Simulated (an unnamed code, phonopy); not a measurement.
# Quasi-harmonic thermodynamics of CdO (Monteponite, Fm-3m)

How much does CdO (Monteponite) expand with temperature?

Measurements to reproduce:
- heat capacity C_P per formula unit 43.7 J/mol/K near room temperature (given in “High-Throughput Prediction of Finite-Temperature Properties using the Quasi-Harmonic Approximation”, 2016, arXiv:1603.06924)

Main program and level: unnamed code; DFT PBEsol, scalar-relativistic, plane waves, PAW.

Report form: the programs' logs are mostly left out.

### 1. Starting point

Symmetry: Fm-3m, No. 225, cubic system. The conventional cell has a = 4.699 Å, b = 4.699 Å, c = 4.699 Å, α = 90.00°, β = 90.00°, γ = 90.00°. Nearest to Cd lie 6 O at 2.35 Å. Nearest to O lie 6 Cd at 2.35 Å. Farther neighbours and most contacts between anions are not listed.

Structure file:

```cif
data_structure
_symmetry_space_group_name_H-M 'P 1'
_symmetry_Int_Tables_number 1
_cell_length_a 3.3227
_cell_length_b 3.3227
_cell_length_c 3.3227
_cell_angle_alpha 60.000
_cell_angle_beta 60.000
_cell_angle_gamma 60.000
_cell_volume 25.94
loop_
_atom_site_label
_atom_site_type_symbol
_atom_site_fract_x
_atom_site_fract_y
_atom_site_fract_z
_atom_site_occupancy
Cd1 Cd 0.00000 0.00000 0.00000 1
O2 O 0.50000 0.50000 0.50000 1
```

### 2. A first coarse run

Before spending time, one coarse run tells the gap and the pressure of the starting cell.

File input.yaml:

```yaml
crystal:
  lattice:
    - [0.0, 2.3495, 2.3495]
    - [2.3495, 0.0, 2.3495]
    - [2.3495, 2.3495, 0.0]
  atoms:
    - { symbol: Cd, position: [0.0, 0.0, 0.0] }
    - { symbol: O, position: [0.5, 0.5, 0.5] }
kpoints:
  mp_grid: { grid: [6, 6, 6] }
hamiltonian:
  xc: pbesol
scf:
  occupations: { method: gaussian, width: 0.1 }
  lower_state_search: "off"
output:
  forces: true
  stress: true
  eigenvalues: true
```

On the command line:

```sh
$ dft run input.yaml --threads 8 --pin off --max-ram 16384MiB --backend cpu --events-out ev --progress --plain --runs-dir out
```

It took 0.74 s on 8 threads of Arm Neoverse V1, shared host; peak memory 0.24 GiB; 1.4 s of CPU time.

Numbers from this step:

```
pressure          : -0.7540 GPa
volume per atom   : 12.97 Å³/atom
gap on the k-mesh : 0 eV
```

The start is under -0.75 GPa at this level and looks like a metal on this mesh.

### 3. Relaxation

The vibrations must be taken about the equilibrium of this functional, not about the starting cell, so the structure is relaxed.

input.yaml: that of step 2 with these lines changed.

```diff
@@ -9,3 +9,3 @@
 kpoints:
-  mp_grid: { grid: [6, 6, 6] }
+  mp_grid: { grid: [16, 16, 16] }
 hamiltonian:
@@ -19 +19,6 @@
   eigenvalues: true
+relax:
+  adjacent_minimum: "off"
+  f_tol: 0.005
+  max_steps: 80
+  cell: { stress_tol: 0.05 }
```

It took 2.4 s on 8 threads; peak memory 0.35 GiB.

The steps of the relaxation:

```csv
step,energy less that of the first step (eV),largest force component (eV/Å),pressure (GPa),volume (Å³)
1,0.0000,0.0000,-0.79,25.94
2,-0.0009,0.0000,0.18,25.77
3,-0.0008,0.0000,0.00,25.80
4*,-0.0004,0.0000,-0.03,25.80
```

Relaxation steps marked * repeat the geometry before them on a plane-wave basis chosen anew for their cell, so energy and pressure can jump there.

The run keeps the 48 symmetry operations that it works with, so distortions that break them were not tested.

```csv
"conventional cell, symmetrised",before,after,change
a (Å),4.699,4.691,-0.2 %
b (Å),4.699,4.691,-0.2 %
c (Å),4.699,4.691,-0.2 %
volume (Å³/atom),12.97,12.90,-0.5 %
```

The relaxed structure:

```cif
data_structure
_symmetry_space_group_name_H-M 'P 1'
_symmetry_Int_Tables_number 1
_cell_length_a 3.3168
_cell_length_b 3.3168
_cell_length_c 3.3168
_cell_angle_alpha 60.000
_cell_angle_beta 60.000
_cell_angle_gamma 60.000
_cell_volume 25.80
loop_
_atom_site_label
_atom_site_type_symbol
_atom_site_fract_x
_atom_site_fract_y
_atom_site_fract_z
_atom_site_occupancy
Cd1 Cd 0.00000 0.00000 0.00000 1
O2 O 0.50000 0.50000 0.50000 1
```

This step gave:

- pressure: -0.02701 GPa
- volume per atom: 12.90 Å³/atom

The cell shrank by 0.5 % in volume.

### 4. Tight relaxation

The relaxation is repeated with tighter thresholds on force and stress, since phonons are sensitive to what is left; a change of mesh or smearing in the input moves the cell too.

input.yaml, the sections that differ from step 3:

```yaml
crystal:
  lattice:
    - [0.0, 2.3453408959, 2.3453408959]
    - [2.3453408959, 0.0, 2.3453408959]
    - [2.3453408959, 2.3453408959, 0.0]
  atoms:
    - { symbol: Cd, position: [0.0, 0.0, 0.0] }
    - { symbol: O, position: [0.5, 0.5, 0.5] }
scf:
  occupations: { method: methfessel_paxton, width: 0.2 }
  lower_state_search: "off"
relax:
  adjacent_minimum: "off"
  f_tol: 0.001
  max_steps: 60
  cell: { stress_tol: 0.01 }
# kpoints, hamiltonian, output: as in step 3
```

It took 2.1 s on 8 threads; peak memory 0.34 GiB.

Little changed from the start: no atom moved by 0.005 Å and no cell edge by 0.1 %.

This step gave:

```yaml
pressure: -0.001811 GPa
```

The residual pressure is -0.0018 GPa, small enough for phonons.

### 5. Phonons on strained cells, cutoff 487.2 eV, k-mesh 16×16×16

The study relaxes the crystal at several strains, solves the phonons on some of them and minimises the free energy at each temperature (static energy, vibrations, the electrons in a metal, and PV under a set pressure); the q-mesh sets how far the force constants reach.

input.yaml, the sections that differ from step 4:

```yaml
crystal:
  lattice:
    - [0.0, 2.3450557353, 2.3450557353]
    - [2.3450557353, 0.0, 2.3450557353]
    - [2.3450557353, 2.3450557353, 0.0]
  atoms:
    - { symbol: Cd, position: [0.0, 0.0, 0.0] }
    - { symbol: O, position: [0.5, 0.5, 0.5] }
output:
  eigenvalues: true
phonons:
  method: dfpt
  qmesh: [2, 2, 2]
  temperatures: { t_max: 1200.0, t_step: 50 }
  thermal_expansion: {}
# kpoints, hamiltonian, scf: as in step 4
# relax: removed
```

Elapsed: 6.9 min, on 8 threads; peak memory 1.6 GiB.

This step gave:

| Quantity | Value |
| --- | --- |
| pressure | -0.006314 GPa |
| volume expansion coefficient at 298 K | 45.77 1e-6/K |
| C_P at 298 K | 23.36 J/mol-atom/K |
| entropy at 298 K | 30.08 J/mol-atom/K |
| isothermal bulk modulus at 298 K | 130.5 GPa |
| Grüneisen parameter at 298 K | 2.075 |
| volume at 298 K | 13.10 Å³/atom |
| principal linear expansion coefficients at 298 K | 15.26, 15.26, 15.26 1e-6/K |

Strained cells of the study; zero-point energy where phonons were solved; the pressures are stresses at a fixed cutoff and can carry an offset from the finite basis. Expansion cells, by row:

```csv
cell,|a| (Å),|b| (Å),|c| (Å),V (Å³/atom),E - E_lowest (meV/atom),"pressure, compression positive (GPa)",gap (eV),zero-point energy (meV/atom)
1,3.316,3.316,3.316,12.9,0,-0.04,-,-
2,3.343,3.343,3.343,13.21,3.277,-3.315,-,-
3,3.29,3.29,3.29,12.59,3.402,3.632,-,-
4,3.317,3.317,3.317,12.9,0.001,-0.073,-,39.12
5,3.333,3.333,3.333,13.09,1.336,-2.165,-,37.86
6,3.354,3.354,3.354,13.34,6.37,-4.524,-,36.31
7,3.372,3.372,3.372,13.56,14.04,-6.489,-,34.9
8,3.391,3.391,3.391,13.79,24.51,-8.293,-,33.48
9,3.41,3.41,3.41,14.02,37.66,-9.946,-,32.04
10,3.284,3.284,3.284,12.52,5.284,4.587,-,-
11,3.3,3.3,3.3,12.71,1.279,2.175,-,-
12,3.437,3.437,3.437,14.36,60.96,-12.07,-,-
13,3.428,3.428,3.428,14.24,52.41,-11.38,-,30.65
14,3.419,3.419,3.419,14.13,44.75,-10.68,-,31.35
```

Quasi-harmonic; a, b, c are the run's own cell vectors. Expansion, by row:

```csv
T (K),a (Å),b (Å),c (Å),alpha (deg),beta (deg),gamma (deg),cell volume (Å³/cell),alpha_a (1e-6/K),alpha_b (1e-6/K),alpha_c (1e-6/K),alpha_V (1e-6/K),C_P (J/mol-atom/K),C_V (J/mol-atom/K),S (J/mol-atom/K),B_T (GPa),B_S (GPa),Grueneisen,extrapolation,fit error (1e-6/K)
0,3.325,3.325,3.325,60,60,60,25.98,0,0,0,0,0,0,0,141,141,-,0,0
50,3.325,3.325,3.325,60,60,60,25.99,2.85,2.85,2.85,8.55,5.875,5.871,2.663,140.7,140.8,1.603,0,0
100,3.326,3.326,3.326,60,60,60,26.01,7.55,7.55,7.55,22.66,13.44,13.38,9.236,139.4,140,1.848,0,0.01
150,3.327,3.327,3.327,60,60,60,26.04,10.88,10.88,10.88,32.63,18.07,17.9,15.65,137.4,138.8,1.965,0,0.03
200,3.329,3.329,3.329,60,60,60,26.09,12.92,12.92,12.92,38.77,20.73,20.41,21.24,135.2,137.3,2.018,0,0.03
250,3.331,3.331,3.331,60,60,60,26.14,14.28,14.28,14.28,42.85,22.34,21.86,26.06,132.9,135.8,2.05,0,0.03
298.1,3.334,3.334,3.334,60,60,60,26.2,15.26,15.26,15.26,45.77,23.36,22.72,30.08,130.5,134.2,2.075,0,0.03
300,3.334,3.334,3.334,60,60,60,26.2,15.29,15.29,15.29,45.87,23.39,22.75,30.23,130.4,134.2,2.075,0,0.03
350,3.336,3.336,3.336,60,60,60,26.26,16.12,16.12,16.12,48.35,24.14,23.32,33.89,127.9,132.5,2.098,0,0.02
400,3.339,3.339,3.339,60,60,60,26.33,16.86,16.86,16.86,50.57,24.72,23.7,37.16,125.3,130.7,2.119,0,0.02
450,3.342,3.342,3.342,60,60,60,26.4,17.57,17.57,17.57,52.7,25.19,23.98,40.1,122.5,128.8,2.141,0,0.04
500,3.345,3.345,3.345,60,60,60,26.47,18.28,18.28,18.28,54.83,25.61,24.18,42.77,119.7,126.8,2.163,0,0.05
550,3.348,3.348,3.348,60,60,60,26.54,19.02,19.02,19.02,57.05,26,24.33,45.23,116.6,124.6,2.186,0,0.07
600,3.351,3.351,3.351,60,60,60,26.62,19.81,19.81,19.81,59.43,26.38,24.45,47.51,113.4,122.4,2.21,0,0.08
650,3.355,3.355,3.355,60,60,60,26.7,20.69,20.69,20.69,62.06,26.76,24.55,49.64,110,119.9,2.236,0,0.09
700,3.358,3.358,3.358,60,60,60,26.78,21.67,21.67,21.67,65.01,27.16,24.62,51.63,106.3,117.3,2.264,0,0.08
750,3.362,3.362,3.362,60,60,60,26.87,22.8,22.8,22.8,68.41,27.59,24.69,53.52,102.3,114.4,2.295,0,0.06
800,3.366,3.366,3.366,60,60,60,26.97,24.13,24.13,24.13,72.4,28.08,24.74,55.32,98,111.2,2.329,0,0.03
850,3.37,3.37,3.37,60,60,60,27.07,25.74,25.74,25.74,77.21,28.64,24.79,57.04,93.23,107.7,2.367,0,0.1
900,3.375,3.375,3.375,60,60,60,27.18,27.73,27.73,27.73,83.18,29.31,24.83,58.69,87.92,103.8,2.41,0,0.22
950,3.38,3.38,3.38,60,60,60,27.3,30.28,30.28,30.28,90.85,30.15,24.87,60.3,81.94,99.33,2.46,0,0.37
1000,3.385,3.385,3.385,60,60,60,27.43,33.74,33.74,33.74,101.2,31.26,24.91,61.87,75.07,94.22,2.52,0,0.5
1050,3.391,3.391,3.391,60,60,60,27.58,38.74,38.74,38.74,116.2,32.83,24.94,63.43,67,88.2,2.593,0,0.39
1100,3.398,3.398,3.398,60,60,60,27.75,46.88,46.88,46.88,140.6,35.35,24.97,65.01,57.11,80.86,2.688,0,1.09
1150,3.408,3.408,3.408,60,60,60,27.98,63.45,63.45,63.45,190.3,40.46,25,66.68,44.03,71.25,2.824,0,11.91
1200,3.422,3.422,3.422,60,60,60,28.35,136.2,136.2,136.2,408.4,62.9,25.04,68.71,22.16,55.67,3.085,0.13,312.1
```

Expansion coefficient against temperature; values in 1e-6/K:

```csv
temperature (K),volume,principal 1
0,0,0
50,8.55,2.85
100,22.7,7.55
200,38.8,12.9
250,42.9,14.3
298,45.8,15.3
300,45.9,15.3
350,48.4,16.1
450,52.7,17.6
500,54.8,18.3
550,57.0,19.0
600,59.4,19.8
650,62.1,20.7
700,65.0,21.7
800,72.4,24.1
850,77.2,25.7
900,83.2,27.7
950,90.8,30.3
1000,101,33.7
1100,141,46.9
1150,190,63.5
1200,408,136
```

At 298 K the volume expansion is 45.8 × 10⁻⁶/K and B_T is 131 GPa. The q-mesh is coarse, so this is a first estimate. The program raised the cutoff to 487.2 eV by itself: with no cutoff typed, the study takes about 1.16 times the default for its relaxations and scales it with the volume for the phonons.

### 6. Free-energy fit

This step: DFT PBEsol, scalar-relativistic, plane waves, PAW (phonopy 4.10.0).

Numbers from this step:

- volume expansion coefficient at 300 K: 45.25 1e-6/K
- isothermal bulk modulus at 300 K: 131.7 GPa
- C_P at 300 K: 23.44 J/mol-atom/K
- Grüneisen parameter at 300 K: 2.07

Table of energy (each curve on its own zero) by volume; values in meV/atom:

```csv
volume (Å³/atom),static,F at 0 K,F at 300 K,F at 1200 K
12.899,0,4.73,10.8,39.7
13.094,1.33,4.78,9.46,31.4
13.335,6.37,8.25,11.1,24.1
13.559,14.0,14.5,15.5,19.7
13.787,24.5,23.5,22.5,17.3
14.018,37.6,35.2,31.9,16.2
14.129,44.8,41.6,37.1,16.3
14.240,52.4,48.5,42.7,16.4
```

Phonopy-qha, vinet fit of F(V) at each temperature. Qha vinet, by row:

```csv
T (K),fitted volume (Å³/atom),alpha_V (1e-6/K),B_T (GPa),C_P (J/mol-atom/K),Grueneisen
100,13,22.03,140.2,13.22,1.808
150,13.02,31.9,138.5,18.04,1.938
200,13.05,38.15,136.5,20.78,2.005
250,13.07,42.24,134.2,22.4,2.043
300,13.1,45.25,131.7,23.44,2.07
350,13.13,47.72,129.1,24.18,2.092
400,13.16,49.98,126.2,24.75,2.113
450,13.2,52.18,123.2,25.21,2.134
500,13.23,54.44,120,25.63,2.157
550,13.27,56.85,116.5,26.01,2.181
600,13.31,59.48,112.9,26.39,2.207
650,13.35,62.41,109.1,26.78,2.236
700,13.39,65.72,105,27.2,2.268
750,13.44,69.51,100.7,27.65,2.303
800,13.48,73.92,96.18,28.16,2.343
850,13.54,79.12,91.36,28.75,2.387
900,13.59,85.33,86.25,29.45,2.437
950,13.65,92.88,80.82,30.3,2.494
1000,13.72,102.2,75.05,31.36,2.559
1050,13.79,114.1,68.92,32.72,2.635
1100,13.88,129.6,62.38,34.52,2.723
1150,13.97,150.6,55.41,37.01,2.828
```

Table of volume expansion coefficient by temperature; values in 1e-6/K:

```csv
temperature (K),"phonopy-qha, Vinet",unnamed code's own study
100,22.0,22.7
150,31.9,32.6
200,38.1,38.8
250,42.2,42.9
300,45.2,45.9
350,47.7,48.4
400,50.0,50.6
450,52.2,52.7
500,54.4,54.8
550,56.9,57.0
600,59.5,59.4
650,62.4,62.1
700,65.7,65.0
750,69.5,68.4
800,73.9,72.4
850,79.1,77.2
900,85.3,83.2
950,92.9,90.8
1000,102,101
1050,114,116
1100,130,141
1150,151,190
```

The fit gives a volume expansion of 45.2 × 10⁻⁶/K at 300 K, against 45.8 at 298 K from the study itself, whose static fit uses more cells.

(Part 1 of 2 ends here.)

[Logs are printed without paths, hosts, clocks, repeated set-up lines and the standing remarks that a program may print on its own settings, such as how far it seeks lower states.]

[Hosts, paths, dates, database ids (printed as entryN), source tags and the programs' standing remarks are cut or masked in the printed files.]

[A step with changed settings may run another functional than the one named; its input shows which.]

[Pressures of single members of a volume series are the stress at the run's cutoff; with an incomplete basis they can lie off −dE/dV of the same runs, and they are not shown converged.]
